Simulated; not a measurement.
**V_Ga-H3 (0) in a 64-atom cell of GaP (F-43m)**

How does the lattice of GaP (F-43m) respond to V_Ga-H3 at charge 0, and which states lie at the filling edge? The model is a cell of 64 host atoms with 1 Ga taken out and 3 H put in.

Method: plane-wave PAW DFT, PBE; relaxation and single points of a defect supercell.

## 1. The structure

The cell holds 66 atoms: 31 Ga, 32 P and 3 H. Its edges and angles: a = 11.012 Å, b = 11.012 Å, c = 11.012 Å, α = 90.0°, β = 90.0°, γ = 90.0°. It derives from GaP (space group F-43m). Nearest the centre at fractional (0.500, 0.500, 0.500): H64 at 0.94 Å, H65 at 0.94 Å, H66 at 0.94 Å, P8 at 2.38 Å, P53 at 2.38 Å, P31 at 2.38 Å, P46 at 2.38 Å, Ga34 at 3.89 Å.

The host's dielectric constants go in as inputs: 10.63 for the electrons alone, 12.86 with the ions, from a response run on this crystal (DFPT, PBE) at that run's own cell.

The cell's shortest repeat is 11.0 Å.

## 2. Relaxation, PBE

Each atom starts 0.05 Å or so off its site in a random direction: a symmetric start keeps its symmetry, and would miss off-centre moves and Jahn–Teller distortions. Forces are taken at the zone centre alone.

Input file q0.relax_smeared/input.yaml:

```yaml
crystal:
  lattice:
    - [11.01196805, 0.0, 0.0]
    - [0.0, 0.0, -11.01196805]
    - [0.0, 11.01196805, 0.0]
  atoms:
    - { symbol: Ga, position: [0.0, 0.0, 0.0] }
    - { symbol: Ga, position: [0.0, 0.25, 0.25] }
    - { symbol: Ga, position: [0.25, 0.0, 0.25] }
    - { symbol: Ga, position: [0.25, 0.25, 0.0] }
    - { symbol: P, position: [0.125, 0.125, 0.375] }
    - { symbol: P, position: [0.125, 0.375, 0.125] }
    - { symbol: P, position: [0.375, 0.125, 0.125] }
    - { symbol: P, position: [0.375, 0.375, 0.375] }
    - { symbol: Ga, position: [0.0, 0.0, 0.5] }
    - { symbol: Ga, position: [0.0, 0.25, 0.75] }
    - { symbol: Ga, position: [0.25, 0.0, 0.75] }
    - { symbol: Ga, position: [0.25, 0.25, 0.5] }
    - { symbol: P, position: [0.125, 0.125, 0.875] }
    - { symbol: P, position: [0.125, 0.375, 0.625] }
    - { symbol: P, position: [0.375, 0.125, 0.625] }
    - { symbol: P, position: [0.375, 0.375, 0.875] }
    - { symbol: Ga, position: [0.0, 0.5, 0.0] }
    - { symbol: Ga, position: [0.0, 0.75, 0.25] }
    - { symbol: Ga, position: [0.25, 0.5, 0.25] }
    - { symbol: Ga, position: [0.25, 0.75, 0.0] }
    - { symbol: P, position: [0.125, 0.625, 0.375] }
    - { symbol: P, position: [0.125, 0.875, 0.125] }
    - { symbol: P, position: [0.375, 0.625, 0.125] }
    - { symbol: P, position: [0.375, 0.875, 0.375] }
    - { symbol: Ga, position: [0.0, 0.5, 0.5] }
    - { symbol: Ga, position: [0.0, 0.75, 0.75] }
    - { symbol: Ga, position: [0.25, 0.5, 0.75] }
    - { symbol: Ga, position: [0.25, 0.75, 0.5] }
    - { symbol: P, position: [0.125, 0.625, 0.875] }
    - { symbol: P, position: [0.125, 0.875, 0.625] }
    - { symbol: P, position: [0.375, 0.625, 0.625] }
    - { symbol: P, position: [0.375, 0.875, 0.875] }
    - { symbol: Ga, position: [0.5, 0.0, 0.0] }
    - { symbol: Ga, position: [0.5, 0.25, 0.25] }
    - { symbol: Ga, position: [0.75, 0.0, 0.25] }
    - { symbol: Ga, position: [0.75, 0.25, 0.0] }
    - { symbol: P, position: [0.625, 0.125, 0.375] }
    - { symbol: P, position: [0.625, 0.375, 0.125] }
    - { symbol: P, position: [0.875, 0.125, 0.125] }
    - { symbol: P, position: [0.875, 0.375, 0.375] }
    - { symbol: Ga, position: [0.5, 0.0, 0.5] }
    - { symbol: Ga, position: [0.5, 0.25, 0.75] }
    - { symbol: Ga, position: [0.75, 0.0, 0.75] }
    - { symbol: Ga, position: [0.75, 0.25, 0.5] }
    - { symbol: P, position: [0.625, 0.125, 0.875] }
    - { symbol: P, position: [0.625, 0.375, 0.625] }
    - { symbol: P, position: [0.875, 0.125, 0.625] }
    - { symbol: P, position: [0.875, 0.375, 0.875] }
    - { symbol: Ga, position: [0.5, 0.5, 0.0] }
    - { symbol: Ga, position: [0.5, 0.75, 0.25] }
    - { symbol: Ga, position: [0.75, 0.5, 0.25] }
    - { symbol: Ga, position: [0.75, 0.75, 0.0] }
    - { symbol: P, position: [0.625, 0.625, 0.375] }
    - { symbol: P, position: [0.625, 0.875, 0.125] }
    - { symbol: P, position: [0.875, 0.625, 0.125] }
    - { symbol: P, position: [0.875, 0.875, 0.375] }
    - { symbol: Ga, position: [0.5, 0.75, 0.75] }
    - { symbol: Ga, position: [0.75, 0.5, 0.75] }
    - { symbol: Ga, position: [0.75, 0.75, 0.5] }
    - { symbol: P, position: [0.625, 0.625, 0.875] }
    - { symbol: P, position: [0.625, 0.875, 0.625] }
    - { symbol: P, position: [0.875, 0.625, 0.625] }
    - { symbol: P, position: [0.875, 0.875, 0.875] }
    - { symbol: H, position: [0.450904, 0.450904, 0.450904] }
    - { symbol: H, position: [0.450904, 0.549096, 0.549096] }
    - { symbol: H, position: [0.549096, 0.450904, 0.549096] }
  host:
    repeats: [2, 2, 2]
    atoms:
      - { symbol: Ga, position: [0.0, 0.0, 0.0] }
      - { symbol: Ga, position: [0.0, 0.5, 0.5] }
      # ... 6 more atoms of the perfect host
basis:
  ecutwfc: 420
  xc_grid: 2
hamiltonian:
  xc: pbe
kpoints:
  mp_grid: { grid: [1, 1, 1] }
scf:
  occupations: { method: fermi_dirac, width: 0.01 }
  max_iter: 80
output:
  forces: true
  charged_corrections:
    epsilon: 10.63
    static_epsilon: 12.86
    defect_position: [0.5, 0.5, 0.5]
relax:
  f_tol: 0.01
  max_steps: 80
  random_displacement: { amplitude: 0.05, seed: 8816 }
checkpoint:
  write: "../q0.relax_smeared.run"
  compress: false
  write_wavefunctions: true
  write_every: 100000
```

Run with:

```console
> dft run input.yaml --threads 4 --pin off --max-ram 7536MiB --backend cpu --events-out ev --progress --plain --runs-dir out
```

Numbers of over 12 decimals in the logs are rounded to 6 here.

The program printed:

```text
[... repeated set-up lines and file paths are left out, and long positions are rounded to six places ...]
Engine: dft, aarch64-unknown-linux-gnu
Pseudopotentials: kind: paw
Pseudopotential: Ga, paw, valence charge 13, recommended cutoff 420 eV (normal), Ga.paw
Pseudopotential: P, paw, valence charge 5, recommended cutoff 420 eV (normal), P.paw
Pseudopotential: H, paw, valence charge 1, recommended cutoff 420 eV (normal), H.paw
Functional definition: PBE
  parameter kappa = 0.804
  parameter beta = 0.066725
  exchange = pbe_x(kappa = kappa, mu = beta*pi^2/3)
  correlation = pbe_c(beta = beta)
Crystal: 66 atoms, lattice volume = 1335.349 Å³
Basis set: ecut = 420 eV, 26001 PW (Γ), exchange–correlation on 150×150×150 points (8 copies of the dense FFT grid, shifted against one another)
Bands: 349, of which v1, the nominal top of the filled ones, is band 283 counted from 1 (282 counted from 0)
Symmetry: 1 space group operations
k-points: 1
Non-local potential: Ga, projectors of the file, l = 0: 2, l = 1: 2, l = 2: 3, l = 3: 1
Non-local potential: P, projectors of the file, l = 0: 2, l = 1: 2, l = 2: 2
Non-local potential: H, projectors of the file, l = 0: 2, l = 1: 1
PAW form: soft (Blöchl's): semilocal exchange-correlation on the pseudo side does not see the compensation charge
PAW one-centre angular grid: Ga, 590 points (default); XC on 64 Gauss nodes
PAW one-centre angular grid: P, 110 points (default); XC on 64 Gauss nodes
PAW one-centre angular grid: H, 110 points (default); XC on 64 Gauss nodes
Initial density: superposition of atomic densities (neutral atoms: chi_scale 0, normalization atom), corrected by the library's trained network
Initial wavefunctions: pseudopotential atomic-orbital guess
Functional: x = pbe(κ = 0.804, μ = 0.219515), c = pbe(β = 0.066725)
SCF iter   1: F=—  HF=-141522.957634 eV  |F-HF|=—  |Δ(HF+E_count)|=         —  Δρ=2.03e-3  dr2=1.17e-1  ethr=1.77e-3  ⟨swp⟩=8.0  Hψ=1465  notcnv=0  defer=4
preconditioner: auto → Resta (q_TF=auto, 2.365 Å⁻¹)  ε∞=4.0  [insulator: Δε(μ)=1.248 eV  Ē_g=13.847 eV  σ=0.010 eV  W_gap=1.00  n_scr=304 (ndim 8)  ℏωp=24.2 eV  f_vac=0.016  D(μ)=0.00/eV (n_scr^D=0)  ε∞_Penn≈4.0]
SCF iter   2: F=—  HF=-141522.866264 eV  |F-HF|=—  |Δ(HF+E_count)|=   9.14e-2  Δρ=9.24e-4  dr2=2.16e-2  ethr=2.07e-5  ⟨swp⟩=3.0  Hψ=710  notcnv=0  defer=55
SCF iter   3: F=—  HF=-141522.863411 eV  |F-HF|=—  |Δ(HF+E_count)|=   2.85e-3  Δρ=5.54e-4  dr2=3.11e-3  ethr=3.81e-6  ⟨swp⟩=3.0  Hψ=589  notcnv=0  defer=55
SCF iter   4: F=—  HF=-141522.861438 eV  |F-HF|=—  |Δ(HF+E_count)|=   1.97e-3  Δρ=1.97e-4  dr2=5.58e-4  ethr=5.49e-7  ⟨swp⟩=2.0  Hψ=588  notcnv=0  defer=55
SCF iter   5: F=—  HF=-141522.860799 eV  |F-HF|=—  |Δ(HF+E_count)|=   6.39e-4  Δρ=5.05e-5  dr2=4.50e-5  ethr=9.85e-8  ⟨swp⟩=2.0  Hψ=422  notcnv=0  defer=55
SCF iter   6: F=—  HF=-141522.860822 eV  |F-HF|=—  |Δ(HF+E_count)|=   2.30e-5  Δρ=1.52e-5  dr2=4.50e-6  ethr=7.95e-9  ⟨swp⟩=4.0  Hψ=705  notcnv=0  defer=55
SCF iter   7: F=-141522.860825 eV  HF=-141522.860825 eV  |F-HF|=3.58e-7  |Δ(HF+E_count)|=   3.48e-6  Δρ=6.26e-6  dr2=9.37e-7  ethr=4.42e-10  ⟨swp⟩=5.0  Hψ=1203  notcnv=0
SCF 1 converged in 7 iterations: F = -141522.860825 eV  dr2 = 9.37e-7
  greatest PAW one-centre occupation: 0.995 electrons in one spin orbital (limit 2), on the Ga atom at site 49 (counted from 0), in its partial waves of l = 2
relax step   1: F+E_penalty+E_count = -141522.86082511 eV  Δ(F+E_penalty+E_count) = +0.000e0 eV  max|allowed force component| = 1.059e0 eV/Å  Δτ_max = 0.0000 Å  (7 SCF iters, dr2 threshold 2.50e-6 eV, accepted)
[... the SCF cycles and remarks between the steps are left out from here to the last step ...]
relax step   2: F+E_penalty+E_count = -141524.13601680 eV  Δ(F+E_penalty+E_count) = -1.275e0 eV  max|allowed force component| = 3.481e-1 eV/Å  Δτ_max = 0.1949 Å  (6 SCF iters, dr2 threshold 7.01e-5 eV, accepted)
relax step   3: F+E_penalty+E_count = -141524.36194249 eV  Δ(F+E_penalty+E_count) = -2.259e-1 eV  max|allowed force component| = 8.154e-2 eV/Å  Δτ_max = 0.1013 Å  (6 SCF iters, dr2 threshold 7.57e-6 eV, accepted)
relax step   4: F+E_penalty+E_count = -141524.37185248 eV  Δ(F+E_penalty+E_count) = -9.910e-3 eV  max|allowed force component| = 1.487e-1 eV/Å  Δτ_max = 0.0564 Å  (6 SCF iters, dr2 threshold 4.16e-7 eV, accepted)
relax step   5: F+E_penalty+E_count = -141524.38226044 eV  Δ(F+E_penalty+E_count) = -1.041e-2 eV  max|allowed force component| = 1.406e-2 eV/Å  Δτ_max = 0.0215 Å  (6 SCF iters, dr2 threshold 1.38e-6 eV, accepted)
SCF iter   1: F=—  HF=-141524.383441 eV  |F-HF|=—  |Δ(HF+E_count)|=         —  Δρ=2.52e-4  dr2=4.31e-4  ethr=6.14e-7  ⟨swp⟩=5.0  Hψ=872  notcnv=0  defer=55
SCF iter   2: F=—  HF=-141524.383392 eV  |F-HF|=—  |Δ(HF+E_count)|=   4.86e-5  Δρ=1.31e-4  dr2=1.06e-4  ethr=7.61e-8  ⟨swp⟩=2.0  Hψ=485  notcnv=0  defer=55
SCF iter   3: F=—  HF=-141524.383384 eV  |F-HF|=—  |Δ(HF+E_count)|=   8.02e-6  Δρ=1.44e-5  dr2=2.45e-6  ethr=1.88e-8  ⟨swp⟩=2.0  Hψ=422  notcnv=0  defer=55
SCF iter   4: F=—  HF=-141524.382606 eV  |F-HF|=—  |Δ(HF+E_count)|=   7.78e-4  Δρ=5.93e-6  dr2=4.17e-7  ethr=4.32e-10  ⟨swp⟩=3.0  Hψ=646  notcnv=0  defer=55
SCF iter   5: F=-141524.382606 eV  HF=-141524.382606 eV  |F-HF|=2.08e-8  |Δ(HF+E_count)|=   1.92e-7  Δρ=2.26e-6  dr2=7.74e-8  ethr=1.77e-11  ⟨swp⟩=5.0  Hψ=1467  notcnv=0
SCF 6 converged in 5 iterations: F = -141524.382606 eV  dr2 = 7.74e-8
relax step   6: F+E_penalty+E_count = -141524.38260570 eV  Δ(F+E_penalty+E_count) = -3.453e-4 eV  max|allowed force component| = 4.128e-3 eV/Å  Δτ_max = 0.0066 Å  (5 SCF iters, accepted)
NSCF: frozen V_eff on 1 k-points
the band table was solved once a step of the walk had ended and its energy, with any forces and stress, was formed, with the checks that follow a solve (1434 applications of the Hamiltonian). They found nothing against the state; [...]
SCF converged after 5 iterations
Free energy (F): -141524.382606 eV
Harris-Foulkes:  -141524.382606 eV  (|F-HF|=2.08e-8)
Internal energy: -141524.382606 eV  (E = F + TS)
E sigma→0 (E₀):  -141524.382606 eV
Fermi energy:    7.389438 eV
--- Per-component energies (eV) ---
  E_band       = -2042.938318
  E_kinetic    = 5876.469224
  E_local      = -70086.253067  (includes V_loc(G=0)·N_el)
  E_nonlocal   = 14271.268370
  E_hartree    = 32347.315088
  E_xc         = -4130.064618
  E_vxc        = -3769.122815  (∫ρ·V_xc dr)
  E_paw        = -79898.171407  (= ΣΔE_a)
  E_vpaw       = -13029.926166  (= ΣTr[D̂ρ^β])
  E_aug_tail   = -0.006745  (compensation charges beyond the density's cutoff)
  E_ewald      = -39904.939450
  E_smearing   = -0.000000  (= −TS)
  E_closure    = 0.000000  (closes the sum)
  Σ components = -141524.382606   (vs F -141524.382606, Δ=0.00e0)
--- Forces (eV/Å), atoms counted from 1 ---
  atom   1  Ga     0.00125963    -0.00149197    -0.00100871
  atom   2  Ga     0.00132759    -0.00150068    -0.00075416
  [... 5 atoms left out ...]
  atom   8  P     -0.00021604     0.00022486    -0.00007194
  [... 18 atoms left out ...]
  atom  27  Ga    -0.00103147     0.00138085    -0.00190279
  [... 3 atoms left out ...]
  atom  31  P     -0.00002572     0.00004541     0.00250764
  [... 10 atoms left out ...]
  atom  42  Ga     0.00198765     0.00055467     0.00057959
  [... 1 atom left out ...]
  atom  44  Ga     0.00064397     0.00160687    -0.00016191
  [... 1 atom left out ...]
  atom  46  P     -0.00111200     0.00059880     0.00056996
  [... 6 atoms left out ...]
  atom  53  P      0.00096222    -0.00235201    -0.00076179
  [... 10 atoms left out ...]
  atom  64  H     -0.00103518    -0.00261211     0.00165567
  atom  65  H     -0.00183772     0.00228524    -0.00376947
  atom  66  H      0.00394206     0.00136993     0.00086296
  max |Σ_I F_I| component: 1.48e-5 eV/Å
--- Band table (eV) ---
  k-point 0: bands = ["-8.0873", "-8.0872", "-8.0800", "-8.0747", [... 341 left out ...] "12.1716", "12.1777", "12.1778", "12.2236"]
--- Relaxed structure (6 steps of the walk, 6 accepted, 0 SCFs on fresh bases) ---
  F+E_penalty+E_count = -141524.38260570 eV   max|allowed force component| = 4.128e-3 eV/Å
  atoms:
    - { symbol: Ga, position: [0.000466, 0.000132, 1.6952749950704493e-5] }
    - { symbol: Ga, position: [-0.000171, 0.250951, 0.249839] }
    [... 5 atoms left out ...]
    - { symbol: P, position: [0.363567, 0.363250, 0.361727] }
    [... 18 atoms left out ...]
    - { symbol: Ga, position: [0.246891, 0.498540, 0.753578] }
    [... 3 atoms left out ...]
    - { symbol: P, position: [0.363596, 0.638426, 0.636864] }
    [... 10 atoms left out ...]
    - { symbol: Ga, position: [0.498896, 0.246498, 0.753634] }
    [... 1 atom left out ...]
    - { symbol: Ga, position: [0.755832, 0.247175, 0.497022] }
    [... 1 atom left out ...]
    - { symbol: P, position: [0.638715, 0.363243, 0.636894] }
    [... 6 atoms left out ...]
    - { symbol: P, position: [0.616045, 0.615679, 0.384429] }
    [... 10 atoms left out ...]
    - { symbol: H, position: [0.440610, 0.440340, 0.430010] }
    - { symbol: H, position: [0.440656, 0.570144, 0.559778] }
    - { symbol: H, position: [0.570312, 0.440232, 0.559861] }
```

Run time: 66 s. Hardware: 4 threads of Arm Neoverse V1, shared host; peak memory 1.6 GiB.

Step by step:

| step | energy less that of the first step (eV) | largest force component (eV/Å) |
| --- | --- | --- |
| 1 | 0.0000 | 1.0592 |
| 2 | -1.2752 | 0.3481 |
| 3 | -1.5011 | 0.0815 |
| 4 | -1.5110 | 0.1487 |
| 5 | -1.5214 | 0.0141 |
| 6 | -1.5218 | 0.0041 |

The atoms that moved most (Å, from the sites as typed, ahead of the random displacement, the mean shift of all atoms taken out):

| atom | dx | dy | dz | length |
| --- | --- | --- | --- | --- |
| H64 | -0.116 | -0.232 | 0.116 | 0.284 |
| H65 | -0.116 | 0.116 | -0.232 | 0.284 |
| H66 | 0.231 | 0.116 | 0.117 | 0.284 |
| P8 | -0.129 | -0.148 | 0.129 | 0.235 |
| P31 | -0.129 | 0.129 | -0.149 | 0.235 |
| P46 | 0.148 | 0.129 | 0.129 | 0.235 |
| P53 | -0.102 | 0.102 | 0.102 | 0.176 |
| Ga59 | -0.051 | -0.083 | 0.051 | 0.110 |

The largest force component ends at 0.0041 eV/Å, within the tolerance of 0.01 eV/Å. The energy fell by 1.52 eV, counted from the randomly displaced start.

The atoms nearest to the centre after the run:

| atom | distance (Å) |
| --- | --- |
| H64 | 1.206 |
| H65 | 1.207 |
| H66 | 1.211 |
| P53 | 2.208 |
| P8 | 2.616 |
| P31 | 2.618 |
| P46 | 2.622 |
| Ga50 | 3.820 |
| Ga51 | 3.823 |
| Ga59 | 3.823 |

Neighbours of the added atoms: H64: P8 1.42, H66 2.02, H65 2.02 Å; H65: P31 1.42, H66 2.02, H64 2.02 Å; H66: P46 1.42, H64 2.02, H65 2.02 Å.

[end of part 1 of 2]

[Logs are printed without paths, hosts, clocks, repeated set-up lines and the standing remarks that a program may print on its own settings, such as how far it seeks lower states.]

[Hosts, paths, dates, database ids (printed as entryN), source tags and the programs' standing remarks are cut or masked in the printed files.]

[A defect's name tells the site on which it was built; relaxed atoms can leave that site.]

[For some hosts the program warned that the k-mesh of the response run may be too coarse for force constants and the static dielectric constant; such warnings are not shown here.]
